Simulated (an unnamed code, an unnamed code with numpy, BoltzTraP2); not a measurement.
# BeTe: band edges, effective masses and transport, part 3 of 3

Wanted: the gap, valleys, effective masses and constant-relaxation-time transport of BeTe.

unnamed code; DFT LDA, scalar-relativistic, plane waves, PAW.

So far, gap on the ground-state mesh (eV): step 2 (a first look on a coarse mesh) 2.20; step 3 (relaxation) 2.07; step 4 (tight relaxation) 2.06; step 6 (effective masses) 2.06. Also hole density-of-states mass at 300 K (m_e): step 7 (transport from the interpolated bands) 0.912.

## Step 8: The same bands in BoltzTraP2

BoltzTraP2 reads the same dense bands, as an independent check.

This step: DFT LDA, scalar-relativistic, plane waves, PAW; rigid bands, constant relaxation time (BoltzTraP2 26.3.1).

Command:

```bash
btp2 -vv -n 2 interpolate -m 5 -e -0.11 -E 0.11 boltztrap.boltztrap
btp2 -vv -n 2 integrate interpolation.bt2 200:900:200
```

Numbers of over 12 decimals in the logs are rounded to 6 here.

What it wrote:

```text
[... loader messages cut ...]
INFO    │ successfully loaded a VASP calculation
INFO    │ Fermi energy: 0.325777
INFO    │ Number of independent second-order linear response tensors: 2
INFO    │ Nvalence (before BANDANA) = 36.0
INFO    │ BANDANA output
INFO    │ 13 0.080260 0.243205 True
INFO    │ 14 0.113281 0.260088 True
INFO    │ 15 0.134586 0.279835 True
INFO    │ 16 0.170582 0.287856 True
INFO    │ 17 0.173278 0.287856 True
INFO    │ 18 0.363698 0.430040 True
INFO    │ 19 0.375654 0.510974 True
INFO    │ 20 0.409849 0.510974 True
INFO    │ 21 0.412266 0.530897 True
INFO    │ Nvalence (after BANDANA chops off low and high lying bands) = 10.0
INFO    │ there are 222 irreducible k points in the input
INFO    │ 1110 irreducible k points have been requested
INFO    │ 24 unique rotations
INFO    │ 26640 total k points in the sphere
INFO    │ 1353 irreducible k points have been generated
INFO    │ the interpolation took 0.213 s
INFO    │ about to save the results to <dir>
INFO    │ saving the results took 0.0626 s
INFO    │ successfully loaded a BT2 calculation
INFO    │ Fermi energy: 0.325777
INFO    │ sucessfully loaded interpolation.bt2
INFO    │ rebuilding the bands took 0.366 s
INFO    │ computing the DOS took 0.263 s
INFO    │ smoothing the DOS took 0.0009 s
INFO    │ Temperatures: [200. 400. 600. 800.]
INFO    │ Fermi level from DFT: 0.325777
INFO    │ Refined Fermi level: 0.325844
INFO    │ Intrinsic chemical potential for each T: [0.32584426 0.32584426 0.32584426 0.32584426]
INFO    │ Chemical potentials: [0.10394257 0.10425912 0.10457567 ... 0.50659442 0.50691097 0.50722752]
INFO    │ computing the FD moments took 0.652 s
INFO    │ trace output file: interpolation.trace
INFO    │ conductivity/seebeck output file: interpolation.condtens
INFO    │ Hall coefficient output file: interpolation.halltens
INFO    │ JSON output file: interpolation.btj
```

It took 5.3 s on 2 threads of Arm Neoverse V2, shared host; peak memory 0.47 GiB.

Resolved: 1.6 or more steps of the interpolation mesh to the thermal or Fermi wavevector, and some 400 points in the thermal shell; interpolated between the rows of .condtens and .halltens to the stated doping; y agrees with x. Transport, by row, the first 40 of 48 rows:

| T (K) | doping (cm^-3, + holes) | mu - E_VBM (eV) | S x (uV/K) | S z (uV/K) | sigma/tau x (1/(Ω m s)) | sigma/tau z (1/(Ω m s)) | kappa_e/tau x (W/(m K s)) | kappa_e/tau z (W/(m K s)) | R_H xyz, B along z (cm³/C) | resolved by the mesh |
| --- | --- | --- | --- | --- | --- | --- | --- | --- | --- | --- |
| 200 | -1.00e21 | 2.26 | -36.7 | -56.7 | 9.08e19 | 3.95e19 | 4.18e14 | 1.56e14 | -0.00235 | no |
| 200 | -3.00e20 | 2.177 | -114.4 | -66.5 | 2.66e19 | 1.30e19 | 1.24e14 | 6.30e13 | -0.00897 | no |
| 200 | -1.00e20 | 2.127 | -138.4 | -122.2 | 8.07e18 | 4.91e18 | 4.08e13 | 2.25e13 | -0.0335 | no |
| 200 | -3.00e19 | 2.092 | -227.7 | -167.7 | 2.39e18 | 1.90e18 | 1.05e13 | 8.59e12 | -0.119 | no |
| 200 | -1.00e19 | 2.068 | -312 | -246.4 | 7.58e17 | 7.15e17 | 3.67e12 | 2.76e12 | -0.395 | no |
| 200 | -1.00e18 | 2.025 | -497.4 | -445.4 | 7.34e16 | 7.17e16 | 3.97e11 | 2.50e11 | -4.22 | no |
| 200 | 1.00e18 | 0.0429 | 457.7 | 406.7 | 5.02e16 | 3.67e16 | 1.49e11 | 1.48e11 | 12.4 | no |
| 200 | 1.00e19 | -0.0018 | 253.9 | 222.4 | 5.53e17 | 3.49e17 | 1.58e12 | 1.45e12 | 1.21 | no |
| 200 | 3.00e19 | -0.0312 | 146 | 147.8 | 1.86e18 | 1.01e18 | 5.69e12 | 4.31e12 | 0.388 | no |
| 200 | 1.00e20 | -0.0839 | 77.1 | 82.7 | 5.08e18 | 3.32e18 | 2.69e13 | 1.52e13 | 0.105 | no |
| 200 | 3.00e20 | -0.1751 | 38.4 | 48.6 | 1.45e19 | 1.02e19 | 7.92e13 | 5.08e13 | 0.0292 | no |
| 200 | 1.00e21 | -0.3541 | 22.3 | 41.4 | 4.63e19 | 3.82e19 | 2.25e14 | 2.20e14 | 0.00693 | no |
| 400 | -1.00e21 | 2.253 | -92 | -91.8 | 8.84e19 | 3.69e19 | 8.23e14 | 3.24e14 | -0.00233 | no |
| 400 | -3.00e20 | 2.161 | -166.7 | -143.4 | 2.74e19 | 1.24e19 | 2.30e14 | 1.16e14 | -0.00824 | no |
| 400 | -1.00e20 | 2.102 | -244 | -206.4 | 8.66e18 | 4.57e18 | 7.80e13 | 4.16e13 | -0.0281 | no |
| 400 | -3.00e19 | 2.052 | -338.6 | -291.5 | 2.54e18 | 1.48e18 | 2.34e13 | 1.33e13 | -0.0991 | no |
| 400 | -1.00e19 | 2.011 | -430.2 | -379.7 | 8.41e17 | 5.10e17 | 7.80e12 | 4.50e12 | -0.304 | no |
| 400 | -1.00e18 | 1.931 | -627 | -575.1 | 8.37e16 | 5.18e16 | 7.79e11 | 4.52e11 | -3.07 | no |
| 400 | 1.00e18 | 0.121 | 516.3 | 516.3 | 5.50e16 | 3.42e16 | 3.83e11 | 2.87e11 | 11.2 | yes |
| 400 | 1.00e19 | 0.0383 | 317.9 | 321.8 | 5.54e17 | 3.40e17 | 3.96e12 | 2.88e12 | 1.11 | yes |
| 400 | 3.00e19 | -0.0068 | 225.1 | 234.4 | 1.66e18 | 1.01e18 | 1.26e13 | 8.75e12 | 0.363 | yes |
| 400 | 1.00e20 | -0.0723 | 139.1 | 150.1 | 5.31e18 | 3.38e18 | 4.52e13 | 3.09e13 | 0.0999 | no |
| 400 | 3.00e20 | -0.1684 | 81.1 | 96.3 | 1.51e19 | 1.06e19 | 1.40e14 | 1.03e14 | 0.0278 | yes |
| 400 | 1.00e21 | -0.3503 | 45 | 61.2 | 4.62e19 | 4.16e19 | 4.41e14 | 3.85e14 | 0.00722 | yes |
| 600 | -1.00e21 | 2.24 | -131.3 | -127.2 | 8.80e19 | 3.63e19 | 1.09e15 | 4.69e14 | -0.00229 | no |
| 600 | -3.00e20 | 2.136 | -214.2 | -197.7 | 2.69e19 | 1.18e19 | 3.25e14 | 1.56e14 | -0.00806 | no |
| 600 | -1.00e20 | 2.064 | -300.7 | -274.1 | 8.84e18 | 4.19e18 | 1.08e14 | 5.54e13 | -0.0255 | yes |
| 600 | -3.00e19 | 1.996 | -400.8 | -369.1 | 2.63e18 | 1.30e18 | 3.26e13 | 1.72e13 | -0.0875 | yes |
| 600 | -1.00e19 | 1.937 | -494.3 | -460.9 | 8.74e17 | 4.38e17 | 1.09e13 | 5.78e12 | -0.265 | yes |
| 600 | -1.00e18 | 1.817 | -692.1 | -657.9 | 8.73e16 | 4.40e16 | 1.09e12 | 5.78e11 | -2.66 | yes |
| 600 | 1.00e18 | 0.2138 | 569.3 | 582.9 | 5.35e16 | 3.44e16 | 6.05e11 | 4.64e11 | 10.3 | yes |
| 600 | 1.00e19 | 0.0921 | 371.9 | 386.5 | 5.35e17 | 3.44e17 | 6.12e12 | 4.67e12 | 1.02 | yes |
| 600 | 3.00e19 | 0.0296 | 279.8 | 295.9 | 1.60e18 | 1.03e18 | 1.87e13 | 1.41e13 | 0.334 | yes |
| 600 | 1.00e20 | -0.0517 | 186.6 | 204.4 | 5.20e18 | 3.48e18 | 6.42e13 | 4.88e13 | 0.094 | yes |
| 600 | 3.00e20 | -0.1567 | 117.4 | 136.8 | 1.49e19 | 1.09e19 | 1.97e14 | 1.56e14 | 0.0274 | yes |
| 600 | 1.00e21 | -0.3441 | 66 | 79.3 | 4.59e19 | 4.16e19 | 6.38e14 | 5.52e14 | 0.00725 | yes |
| 800 | -1.00e21 | 2.223 | -158.3 | -157.5 | 8.68e19 | 3.59e19 | 1.29e15 | 6.05e14 | -0.0023 | yes |
| 800 | -3.00e20 | 2.103 | -249.2 | -238.8 | 2.64e19 | 1.14e19 | 3.93e14 | 1.93e14 | -0.00794 | yes |
| 800 | -1.00e20 | 2.016 | -339.1 | -322.9 | 8.79e18 | 3.94e18 | 1.32e14 | 6.68e13 | -0.0245 | yes |
| 800 | -3.00e19 | 1.928 | -441 | -422 | 2.63e18 | 1.20e18 | 3.96e13 | 2.04e13 | -0.0826 | yes |

Where its mesh resolves the carriers it lies within 1 µV/K of the own sums, in the mean over directions.

## Step 9: Transport again, with the gap or the interpolation changed

Another number of star functions tests whether the interpolation has settled.

This step: DFT LDA, scalar-relativistic, plane waves, PAW (unnamed code with numpy post-processing).

This step gave:

```yaml
hole_density_of_states_mass_at_300_k: 0.92 m_e, all valleys
electron_density_of_states_mass_at_300_k: 0.983 m_e, all valleys; rough where light
```

Mean of the diagonal. Seebeck coefficient against n-type doping:

| n-type doping (cm^-3) | 300 K (μV/K) | 600 K (μV/K) | 900 K (μV/K) |
| --- | --- | --- | --- |
| 1.0e17 | -753 | -882 | -944 |
| 1.0e18 | -556 | -683 | -746 |
| 3.0e18 | -462 | -589 | -651 |
| 1.0e19 | -362 | -486 | -547 |
| 3.0e19 | -276 | -393 | -453 |
| 1.0e20 | - | -294 | -352 |
| 3.0e20 | - | -212 | -262 |
| 1.0e21 | - | -130 | -170 |

Mean of the diagonal. The Seebeck coefficient by p-type doping:

| p-type doping (cm^-3) | 300 K (μV/K) | 600 K (μV/K) | 900 K (μV/K) |
| --- | --- | --- | --- |
| 1.0e17 | 676 | 771 | 833 |
| 1.0e18 | 477 | 572 | 635 |
| 3.0e18 | 383 | 478 | 541 |
| 1.0e19 | 281 | 376 | 438 |
| 3.0e19 | 194 | 284 | 345 |
| 1.0e20 | 111 | 191 | 248 |
| 3.0e20 | 63 | 122 | 169 |
| 1.0e21 | 35.1 | 70.7 | 101 |

Settings: bands on 18×18×10 points, 327 star functions (1 a point), sums on 63×63×33; no shift of the gap.

For p-type 1e18 cm⁻³ at 900 K the Seebeck coefficient goes from 637 to 635 µV/K.

## Step 10: What came out

| Quantity | Value |
| --- | --- |
| gap | 2.064 eV, indirect |
| valence-band maximum | Γ |
| conduction-band minimum | K |
| electron masses (mₑ) | 0.265, 0.448, 0.448 |
| electron valleys | 2 |
| hole masses along [100], from the top branch down (mₑ) | 0.848, 0.159 |
| hole masses along [001], from the top branch down (mₑ) | 0.782, 0.782 |
| Seebeck coefficient at 300 K, n-type 1e19 cm⁻³ (x, y, z) | -380, -380, -320 µV/K |
| Seebeck coefficient at 300 K, p-type 1e19 cm⁻³ (x, y, z) | 284, 284, 280 µV/K |

In words: BeTe has an indirect gap of 2.06 eV at this level, from Γ to K, with conductivity masses of 0.36 mₑ (from the curvature) for electrons and 0.58 mₑ (thermal average) for holes. The conduction valley is anisotropic: its heaviest mass is 1.7 times its lightest. A second conduction valley lies only 0.035 eV higher, within a few kT at 300 K, so it holds a share of the electrons that grows with its mass, and the mass of the lowest valley alone does not describe them. The valence top is 2-fold degenerate, so holes have several branches whose masses depend on direction. At 1e20 cm⁻³ and 300 K the power factor over τ is larger for electrons, by a factor of 4.5; equal relaxation times are assumed, which favours heavy bands. BoltzTraP2 and the finer own interpolation differ by 0 µV/K in the median over 10 shared points, 1 at most. Between 1e17 and 1e18 cm⁻³ the Seebeck coefficient of holes falls by 198 µV/K, the (k/e) ln 10 = 198 µV/K a decade of a non-degenerate gas. The Lorenz number goes from 1.84 there (1.86 for one parabolic band at constant τ) to 2.39 at 1e21 cm⁻³, near the degenerate limit of 2.44, in 1e-8 V²/K². At 300 K and 1e18 cm⁻³ the electrons give a Lorenz number of 2.34e-8 V²/K², against 1.86e-8 for one parabolic band: non-parabolic or further bands raise it, and so does an edge that the interpolation resolves poorly, so the value is rough. The order of the valleys is fragile: by their volume potentials in LDA the M valley drops below the K valley at a volume change of about +1.7 %, while the starting entry lies at +6.4 %, beyond that point. Semilocal functionals usually give gaps that are too small, and light masses that are too light along with them. Spin–orbit coupling is left out, which can shift and split bands of the heavier elements.

[Launcher and loader lines and one remark on files are left out of these logs.]

[Logs are printed without paths, hosts, clocks, repeated set-up lines and the standing remarks that a program may print on its own settings, such as how far it seeks lower states.]

[Hosts, paths, dates, database ids (printed as entryN), source tags and the programs' standing remarks are cut or masked in the printed files.]
